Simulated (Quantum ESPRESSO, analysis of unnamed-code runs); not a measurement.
## Sr_i in SrAl2S4 (Cccm): configuration coordinates (+2/+1) (Quantum ESPRESSO)

How strongly does a change of charge (+2/+1) at Sr_i couple to the lattice of SrAl2S4 (Cccm)? Model: a cell of 56 host atoms with 1 Sr put in.

Calculated with Quantum ESPRESSO 7.5; Quantum ESPRESSO plane-wave DFT, PBEsol, GBRV 1.5 PBEsol potentials; two charge states of a defect supercell and the line between their minima.

## Step 1: The structure

The cell holds 57 atoms: 9 Sr, 16 Al and 32 S. Its edges and angles: a = 14.691 Å, b = 11.974 Å, c = 11.935 Å, α = 75.8°, β = 52.2°, γ = 52.0°. It derives from SrAl2S4. Nearest the centre at fractional (0.111, 0.111, 0.889): Sr57 at 0.01 Å, S27 at 2.93 Å, S30 at 2.94 Å, Sr3 at 2.97 Å, Sr2 at 2.98 Å, S45 at 3.02 Å, S46 at 3.03 Å, S42 at 3.21 Å. The cell carries charge +2.

The host's cell was relaxed beforehand at this level; the supercell's shortest repeat is 11.8 Å, and it is sampled at the zone centre.

## Step 2: Relaxation at charge +2

Each charge is relaxed from slightly displaced atoms, without symmetry and at a held total moment; a net charge is offset by a uniform background.

pw.in reads:

```
&CONTROL
  calculation = 'relax'
  prefix = 'pwscf'
  outdir = './tmp'
  pseudo_dir = './pseudo'
  tprnfor = .true.
  disk_io = 'low'
  nstep = 90
  forc_conv_thr = 0.00047
  etot_conv_thr = 0.0001
/
&SYSTEM
  ibrav = 0
  A = 14.69146744
  nat = 57
  ntyp = 3
  ecutwfc = 45
  ecutrho = 360
  nbnd = 172
  occupations = 'smearing'
  smearing = 'fd'
  degauss = 0.00073499
  tot_charge = 2
  nosym = .true.
/
&ELECTRONS
  conv_thr = 6d-08
  electron_maxstep = 100
  mixing_beta = 0.5
/
&IONS
  ion_dynamics = 'bfgs'
/
ATOMIC_SPECIES
Sr    87.6200 sr_pbesol_v1.uspp.F.UPF
Al    26.9815 al_pbesol_v1.uspp.F.UPF
S     32.0600 s_pbesol_v1.4.uspp.F.UPF
CELL_PARAMETERS alat
   0.0000000000    0.7055888560    0.7086214552
   0.4026565970    0.0000000000    0.7086214552
   0.4026565970    0.7055888560    0.0000000000
ATOMIC_POSITIONS alat
Sr     0.4026578529    0.3530994474    0.8854969241
Sr     0.6030756005    0.7051246367    0.8847643471
Sr     0.2013897051    0.7069572168    0.8852742758
Sr     0.4020230916    1.0588834131    0.8861412010
Sr     0.4027642250    0.3518444194    0.5314362253
Sr     0.6046948005    0.7042164119    0.5309988654
Sr     0.1993871485    0.7042722369    0.5295856785
Sr     0.4024165687    1.0570892201    0.5317430526
Al     0.4033054261    0.1680842290    0.7060518416
Al     0.6039236757    0.5210199941    0.7087371438
Al     0.2002548148    0.5205817271    0.7076223865
Al     0.4023195597    0.8749471200    0.7077969617
Al     0.4021346061    0.5382167331    0.7080255987
Al     0.6033820615    0.8902209823    0.7086865765
Al     0.1995887293    0.8901859376    0.7100088150
Al     0.4005881748    1.2437800567    0.7087433158
Al     0.2001845705    0.5231119405    0.3550889954
Al     0.4009433359    0.8739400227    0.3548995281
Al     0.4019750641    0.8745611935    1.0628642686
Al     0.6041773696    1.2281271023    1.0622423312
Al     0.2020244893    0.1840463050    0.3544406688
Al     0.4019332566    0.5367223030    0.3541104114
Al     0.4040630218    0.5384830429    1.0615808599
Al     0.6036623511    0.8907686872    1.0608979207
S      0.3084979645    0.2925265510    0.7099048685
S      0.5110030417    0.6450862239    0.7082451390
S      0.1073871132    0.6469758338    0.7081844414
S      0.3086608034    0.9985747307    0.7084981485
S      0.4961409052    0.4118255116    0.7086096918
S      0.6972177342    0.7669480204    0.7092882591
S      0.2949893834    0.7664398206    0.7082744482
S      0.4974165544    1.1185463180    0.7092170891
S      0.0923677325    0.2929798416    0.3525870699
S      0.2929359616    0.6451094378    0.3533919008
S      0.2951815321    0.6477122073    1.0620829928
S      0.4957052856    0.9984244545    1.0634355498
S      0.3087907506    0.4127527199    0.3550279429
S      0.5108299859    0.7647020191    0.3542298834
S      0.5103351877    0.7646807733    1.0631974788
S      0.7107514840    1.1195443118    1.0631289766
S      0.5034119282    0.5285882016    0.9457394800
S      0.7026093441    0.8808309020    0.9462310404
S      0.2998191791    0.8828504580    0.9440778148
S      0.5040933768    1.2339172448    0.9466559312
S      0.1007978505    0.1748281043    0.1183469841
S      0.3034644319    0.5291244551    0.1167919334
S      0.3018292234    0.5281960107    0.8268147154
S      0.5027664531    0.8819338045    0.8248831012
S      0.3013532266    0.1750926556    0.4726657986
S      0.5031634227    0.5301778487    0.4713959342
S      0.0999551627    0.5288580961    0.4708103335
S      0.3020005740    0.8816029222    0.4710761095
S      0.3005849219    0.5283678516    0.5932386471
S      0.5026354165    0.8809098394    0.5918942635
S      0.5047575722    0.8805015100    1.2999584073
S      0.7040037185    1.2329824957    1.3009216691
Sr     0.4026326607    0.7056617982    0.1563715316
K_POINTS gamma
```

Command:

```console
$ OMP_NUM_THREADS=1 mpirun -n 4 pw.x -in pw.in > pw.out
```

The log of the run:

```text
[shortened: banners, details of potentials and solvers, and blank lines are left out]
     gamma-point specific algorithms are used
     one sub-group per band group will be used
     scalapack distributed-memory algorithm (size of sub-group:  2*  2 procs)
     bravais-lattice index     =            0
     lattice parameter (alat)  =      27.7628  a.u.
     unit-cell volume          =    8616.3426 (a.u.)^3
     number of atoms/cell      =           57
     number of atomic types    =            3
     number of electrons       =       328.00
     number of Kohn-Sham states=          172
     kinetic-energy cutoff     =      45.0000  Ry
     charge density cutoff     =     360.0000  Ry
     scf convergence threshold =      6.0E-08
     mixing beta               =       0.5000
     number of iterations used =            8  plain     mixing
     energy convergence thresh.=      1.0E-04
     force convergence thresh. =      4.7E-04
     Exchange-correlation= SLA  PW   PSX  PSC
                           (   1   4  10   8   0   0   0)
     nstep                     =           90
     crystal axes: (cart. coord. in units of alat)
               a(1) = (   0.000000   0.705589   0.708621 )
               a(2) = (   0.402657   0.000000   0.708621 )
               a(3) = (   0.402657   0.705589   0.000000 )
     PseudoPot. # 1 for Sr read from file:
     sr_pbesol_v1.uspp.F.UPF
     Pseudo is Ultrasoft + core correction, Zval = 10.0
[...]
PseudoPot. # 2 for Al read from file:
     al_pbesol_v1.uspp.F.UPF
     Pseudo is Ultrasoft + core correction, Zval =  3.0
[...]
PseudoPot. # 3 for S  read from file:
     s_pbesol_v1.4.uspp.F.UPF
     Pseudo is Ultrasoft + core correction, Zval =  6.0
[...]
atomic species   valence    mass     pseudopotential
     Sr               10.00    87.62000     Sr( 1.00)
     Al                3.00    26.98150     Al( 1.00)
     S                 6.00    32.06000     S ( 1.00)
     No symmetry found
     site n.     atom                  positions (alat units)
         1        Sr     tau(   1) = (   0.4026579   0.3530994   0.8854969  )
         2        Sr     tau(   2) = (   0.6030756   0.7051246   0.8847643  )
         3        Sr     tau(   3) = (   0.2013897   0.7069572   0.8852743  )
         4        Sr     tau(   4) = (   0.4020231   1.0588834   0.8861412  )
[...]
number of k points=     1  Fermi-Dirac smearing, width (Ry)=  0.0007
                       cart. coord. in units 2pi/alat
        k(    1) = (   0.0000000   0.0000000   0.0000000), wk =   2.0000000
     Dense  grid:   496958 G-vectors     FFT dimensions: ( 180, 144, 144)
     Smooth grid:   175691 G-vectors     FFT dimensions: ( 120, 100, 100)
     starting charge     329.6843, renormalised to     328.0000
     Self-consistent Calculation
     iteration #  1     ecut=    45.00 Ry     beta= 0.50
     total energy              =   -1511.98275567 Ry
     estimated scf accuracy    <       2.91912166 Ry
     iteration #  2     ecut=    45.00 Ry     beta= 0.50
     total energy              =   -1512.51801177 Ry
     estimated scf accuracy    <       0.19146888 Ry
     iteration #  3     ecut=    45.00 Ry     beta= 0.50
     total energy              =   -1512.55161742 Ry
     estimated scf accuracy    <       0.05336130 Ry
[...]
estimated scf accuracy    <       0.00000103 Ry
[... 188 further cycles ...]
     iteration #  5     ecut=    45.00 Ry     beta= 0.50
     total energy              =   -1512.69481352 Ry
     estimated scf accuracy    <          4.6E-09 Ry
     iteration #  6     ecut=    45.00 Ry     beta= 0.50
     total energy              =   -1512.69481352 Ry
     estimated scf accuracy    <          2.0E-09 Ry
     iteration #  7     ecut=    45.00 Ry     beta= 0.50
     End of self-consistent calculation
          k = 0.0000 0.0000 0.0000 ( 21953 PWs)   bands (ev):
   -28.9254 -28.8822 -28.8740 -28.6512 -28.6511 -28.5869 -28.5866 -28.5367
   -28.5360 -11.3487 -11.0823 -11.0722 -11.0716 -10.9767 -10.9738 -10.9569
   -10.9527 -10.8668 -10.7661 -10.7637 -10.7581 -10.7571 -10.7340 -10.7310
   -10.7249 -10.7020 -10.7016 -10.6991 -10.6750 -10.6713 -10.6583 -10.6488
[...]
the Fermi energy is     6.8153 ev
!    total energy              =   -1512.69481352 Ry
     estimated scf accuracy    <          1.1E-10 Ry
     smearing contrib. (-TS)   =       0.00000000 Ry
     internal energy E=F+TS    =   -1512.69481352 Ry
     The total energy is F=E-TS. E is the sum of the following terms:
     one-electron contribution =    -172.92622387 Ry
     hartree contribution      =     221.56769171 Ry
     xc contribution           =    -499.75372828 Ry
     ewald contribution        =   -1061.58255308 Ry
     convergence has been achieved in   7 iterations
     Forces acting on atoms (cartesian axes, Ry/au):
     atom    1 type  1   force =     0.00006880   -0.00015691    0.00021396
     atom    2 type  1   force =     0.00029277   -0.00004032    0.00038968
     atom    3 type  1   force =    -0.00011795   -0.00006030    0.00023267
     atom    4 type  1   force =    -0.00013000    0.00027429    0.00018631
[...]
Total force =     0.002900     Total SCF correction =     0.000022
     Energy error            =      2.0E-05 Ry
     Gradient error          =      7.3E-04 Ry/Bohr
     number of scf cycles    =  25
     number of bfgs steps    =  24
     energy             old  =   -1512.6947936950 Ry
     energy             new  =   -1512.6948135248 Ry
     CASE: energy            _new < energy            _old
     new trust radius        =       0.0031496140 bohr
     new conv_thr            =       0.0000000006 Ry
ATOMIC_POSITIONS (alat)
Sr               0.4020426812        0.3501584275        0.8852180190
Sr               0.5644892330        0.7055475185        0.8853324100
Sr               0.2400447044        0.7055479970        0.8853415558
Sr               0.4025604598        1.0608690298        0.8852235316
[...]
Self-consistent Calculation
     iteration #  1     ecut=    45.00 Ry     beta= 0.50
     total energy              =   -1512.69482578 Ry
     estimated scf accuracy    <       0.00000378 Ry
     iteration #  2     ecut=    45.00 Ry     beta= 0.50
     total energy              =   -1512.69482650 Ry
     estimated scf accuracy    <       0.00000071 Ry
     iteration #  3     ecut=    45.00 Ry     beta= 0.50
     total energy              =   -1512.69482665 Ry
     estimated scf accuracy    <       0.00000011 Ry
[...]
estimated scf accuracy    <       0.00000002 Ry
     iteration #  5     ecut=    45.00 Ry     beta= 0.50
     total energy              =   -1512.69482667 Ry
     estimated scf accuracy    <          2.4E-09 Ry
     iteration #  6     ecut=    45.00 Ry     beta= 0.50
     total energy              =   -1512.69482667 Ry
     estimated scf accuracy    <          7.2E-10 Ry
     iteration #  7     ecut=    45.00 Ry     beta= 0.50
     End of self-consistent calculation
          k = 0.0000 0.0000 0.0000 ( 21953 PWs)   bands (ev):
   -28.9281 -28.8833 -28.8753 -28.6510 -28.6505 -28.5865 -28.5860 -28.5371
   -28.5363 -11.3515 -11.0833 -11.0744 -11.0737 -10.9773 -10.9745 -10.9579
   -10.9537 -10.8681 -10.7657 -10.7634 -10.7577 -10.7569 -10.7338 -10.7306
   -10.7245 -10.7017 -10.7012 -10.6988 -10.6746 -10.6709 -10.6586 -10.6490
[...]
the Fermi energy is     6.8150 ev
!    total energy              =   -1512.69482667 Ry
     estimated scf accuracy    <          5.4E-11 Ry
     smearing contrib. (-TS)   =       0.00000000 Ry
     internal energy E=F+TS    =   -1512.69482667 Ry
     The total energy is F=E-TS. E is the sum of the following terms:
     one-electron contribution =    -172.91689317 Ry
     hartree contribution      =     221.56176220 Ry
     xc contribution           =    -499.75413050 Ry
     ewald contribution        =   -1061.58556521 Ry
     convergence has been achieved in   7 iterations
     Forces acting on atoms (cartesian axes, Ry/au):
     atom    1 type  1   force =     0.00008760   -0.00021612    0.00019228
     atom    2 type  1   force =     0.00003782   -0.00006787    0.00040434
     atom    3 type  1   force =     0.00010531   -0.00004991    0.00025670
     atom    4 type  1   force =    -0.00013331    0.00030782    0.00014920
[...]
Total force =     0.002478     Total SCF correction =     0.000017
     Energy error            =      1.3E-05 Ry
     Gradient error          =      4.5E-04 Ry/Bohr
     bfgs converged in  26 scf cycles and  25 bfgs steps
     (criteria: energy <  1.0E-04 Ry, force <  4.7E-04 Ry/Bohr)
     End of BFGS Geometry Optimization
     Final energy             =   -1512.6948266736 Ry
Begin final coordinates
ATOMIC_POSITIONS (alat)
Sr               0.4020426812        0.3501584275        0.8852180190
Sr               0.5644892330        0.7055475185        0.8853324100
Sr               0.2400447044        0.7055479970        0.8853415558
Sr               0.4025604598        1.0608690298        0.8852235316
[...]
End final coordinates
   JOB DONE.
```

Wall time 25 min (4 MPI ranks of Intel Xeon Platinum 8488C (Sapphire Rapids), shared host); peak memory 3 GiB; 1.7 h of CPU time.

The steps of the relaxation (22 of 26):

```tsv
step	energy less that of the first step (eV)
0	0.0000
1	-0.5015
2	-0.8391
4	-1.4233
5	-1.5516
6	-1.6579
7	-1.7116
8	-1.7335
10	-1.7660
11	-1.7775
12	-1.7845
13	-1.7898
14	-1.7944
15	-1.7981
17	-1.8042
18	-1.8065
19	-1.8079
20	-1.8086
21	-1.8092
23	-1.8101
24	-1.8104
25	-1.8106
```

The atoms that moved most (Å):

```tsv
atom	dx	dy	dz	length
Sr3	0.568	-0.021	0.001	0.568
Sr2	-0.567	0.006	0.008	0.567
Sr57	-0.005	-0.002	0.296	0.296
S38	0.001	0.011	-0.121	0.121
S27	0.011	-0.020	0.112	0.114
S44	-0.007	0.109	-0.011	0.109
S34	0.012	0.009	-0.108	0.109
S46	-0.033	0.094	-0.012	0.100
```

Levels next to the filling edge at the end (bands from 1, the run's own zero):

```tsv
spin	band	energy (eV)	filled by count
both	160	4.610	yes
both	161	4.679	yes
both	162	4.727	yes
both	163	4.753	yes
both	164	4.756	yes
both	165	7.955	no
both	166	8.694	no
both	167	8.761	no
both	168	8.877	no
both	169	8.950	no
```

From the first step to the last the energy fell by 1.811 eV, and the largest move was 0.57 Å (Sr3 and 1 other atom alike).

## Step 3: Relaxation at charge +1

The state with one electron more starts from the ideal cell with other random displacements.

pw.in reads:

```
&CONTROL
  calculation = 'relax'
  prefix = 'pwscf'
  outdir = './tmp'
  pseudo_dir = './pseudo'
  tprnfor = .true.
  disk_io = 'low'
  nstep = 90
  forc_conv_thr = 0.00047
  etot_conv_thr = 0.0001
/
&SYSTEM
  ibrav = 0
  A = 14.69146744
  nat = 57
  ntyp = 3
  ecutwfc = 45
  ecutrho = 360
  nbnd = 173
  occupations = 'smearing'
  smearing = 'fd'
  degauss = 0.00073499
  nspin = 2
  starting_magnetization(1) = 0.05
  starting_magnetization(2) = 0.1667
  starting_magnetization(3) = 0.0833
  tot_magnetization = 1
  tot_charge = 1
  nosym = .true.
/
&ELECTRONS
  conv_thr = 6d-08
  electron_maxstep = 100
  mixing_beta = 0.3
/
&IONS
  ion_dynamics = 'bfgs'
/
ATOMIC_SPECIES
Sr    87.6200 sr_pbesol_v1.uspp.F.UPF
Al    26.9815 al_pbesol_v1.uspp.F.UPF
S     32.0600 s_pbesol_v1.4.uspp.F.UPF
CELL_PARAMETERS alat
   0.0000000000    0.7055888560    0.7086214552
   0.4026565970    0.0000000000    0.7086214552
   0.4026565970    0.7055888560    0.0000000000
ATOMIC_POSITIONS alat
Sr     0.4031209319    0.3522438050    0.8856309148
Sr     0.6028533603    0.7043472141    0.8871403981
Sr     0.2008105442    0.7058866619    0.8857423190
[... 23 atom lines left out ...]
S      0.1056324199    0.6421005878    0.7080802070
[... 2 atom lines left out ...]
S      0.6977196383    0.7657028185    0.7086606619
[... 14 atom lines left out ...]
S      0.1000725895    0.1757488800    0.1187079653
[... 11 atom lines left out ...]
Sr     0.4042129677    0.7058536285    0.1577046553
K_POINTS gamma
```

The log of the run:

```text
[shortened: banners, details of potentials and solvers, and blank lines are left out]
[banner, memory and clock lines left out]
     gamma-point specific algorithms are used
     one sub-group per band group will be used
     bravais-lattice index     =            0
     lattice parameter (alat)  =      27.7628  a.u.
     unit-cell volume          =    8616.3426 (a.u.)^3
     number of atoms/cell      =           57
     number of atomic types    =            3
     number of electrons       =       329.00 (up: 165.00, down: 164.00)
     number of Kohn-Sham states=          173
     kinetic-energy cutoff     =      45.0000  Ry
     charge density cutoff     =     360.0000  Ry
     scf convergence threshold =      6.0E-08
     mixing beta               =       0.3000
     number of iterations used =            8  plain     mixing
     energy convergence thresh.=      1.0E-04
     force convergence thresh. =      4.7E-04
     Exchange-correlation= SLA  PW   PSX  PSC
                           (   1   4  10   8   0   0   0)
     nstep                     =           90
     crystal axes: (cart. coord. in units of alat)
               a(1) = (   0.000000   0.705589   0.708621 )
               a(2) = (   0.402657   0.000000   0.708621 )
               a(3) = (   0.402657   0.705589   0.000000 )
     PseudoPot. # 1 for Sr read from file:
     sr_pbesol_v1.uspp.F.UPF
     Pseudo is Ultrasoft + core correction, Zval = 10.0
[...]
PseudoPot. # 2 for Al read from file:
     al_pbesol_v1.uspp.F.UPF
     Pseudo is Ultrasoft + core correction, Zval =  3.0
[...]
PseudoPot. # 3 for S  read from file:
[...]
number of scf cycles    =  28
     number of bfgs steps    =  27
     energy             old  =   -1512.1155184445 Ry
     energy             new  =   -1512.1155280563 Ry
     CASE: energy            _new < energy            _old
     new trust radius        =       0.0026148543 bohr
[...]
ATOMIC_POSITIONS (alat)
Sr               0.4025434639        0.3493988045        0.8854641631
[...]
Self-consistent Calculation
     iteration #  1     ecut=    45.00 Ry     beta= 0.30
     total energy              =   -1512.11553505 Ry
     estimated scf accuracy    <       0.00000212 Ry
     total magnetization       =     1.00 Bohr mag/cell
[...]
iteration #  7     ecut=    45.00 Ry     beta= 0.30
[...]
k = 0.0000 0.0000 0.0000 ( 21953 PWs)   bands (ev):
   -28.7117 -28.7116 -28.6378 -28.6370 -28.6214 -28.6209 -28.4970 -28.4893
[...]
k = 0.0000 0.0000 0.0000 ( 21953 PWs)   bands (ev):
   -28.7108 -28.7108 -28.6365 -28.6358 -28.6209 -28.6204 -28.4543 -28.4488
[...]
the spin up/dw Fermi energies are     8.3470    6.8606 ev
!    total energy              =   -1512.11553532 Ry
     estimated scf accuracy    <          1.5E-10 Ry
[...]
total magnetization       =     1.00 Bohr mag/cell
     absolute magnetization    =     1.11 Bohr mag/cell
     convergence has been achieved in   7 iterations
     Forces acting on atoms (cartesian axes, Ry/au):
     atom    1 type  1   force =     0.00007950   -0.00021696   -0.00001286
[...]
Total force =     0.001833     Total SCF correction =     0.000026
[...]
bfgs converged in  29 scf cycles and  28 bfgs steps
[...]
End of BFGS Geometry Optimization
     Final energy             =   -1512.1155353237 Ry
[...]
ATOMIC_POSITIONS (alat)
Sr               0.4025434639        0.3493988045        0.8854641631
```

It took 48 min on 4 MPI ranks; peak memory 3.3 GiB; 3.2 h of CPU time.

[end of part 1 of 2]

[Logs are printed without paths, hosts, clocks, repeated set-up lines and the standing remarks that a program may print on its own settings, such as how far it seeks lower states.]

[Hosts, paths, dates, database ids (printed as entryN), source tags and the programs' standing remarks are cut or masked in the printed files.]
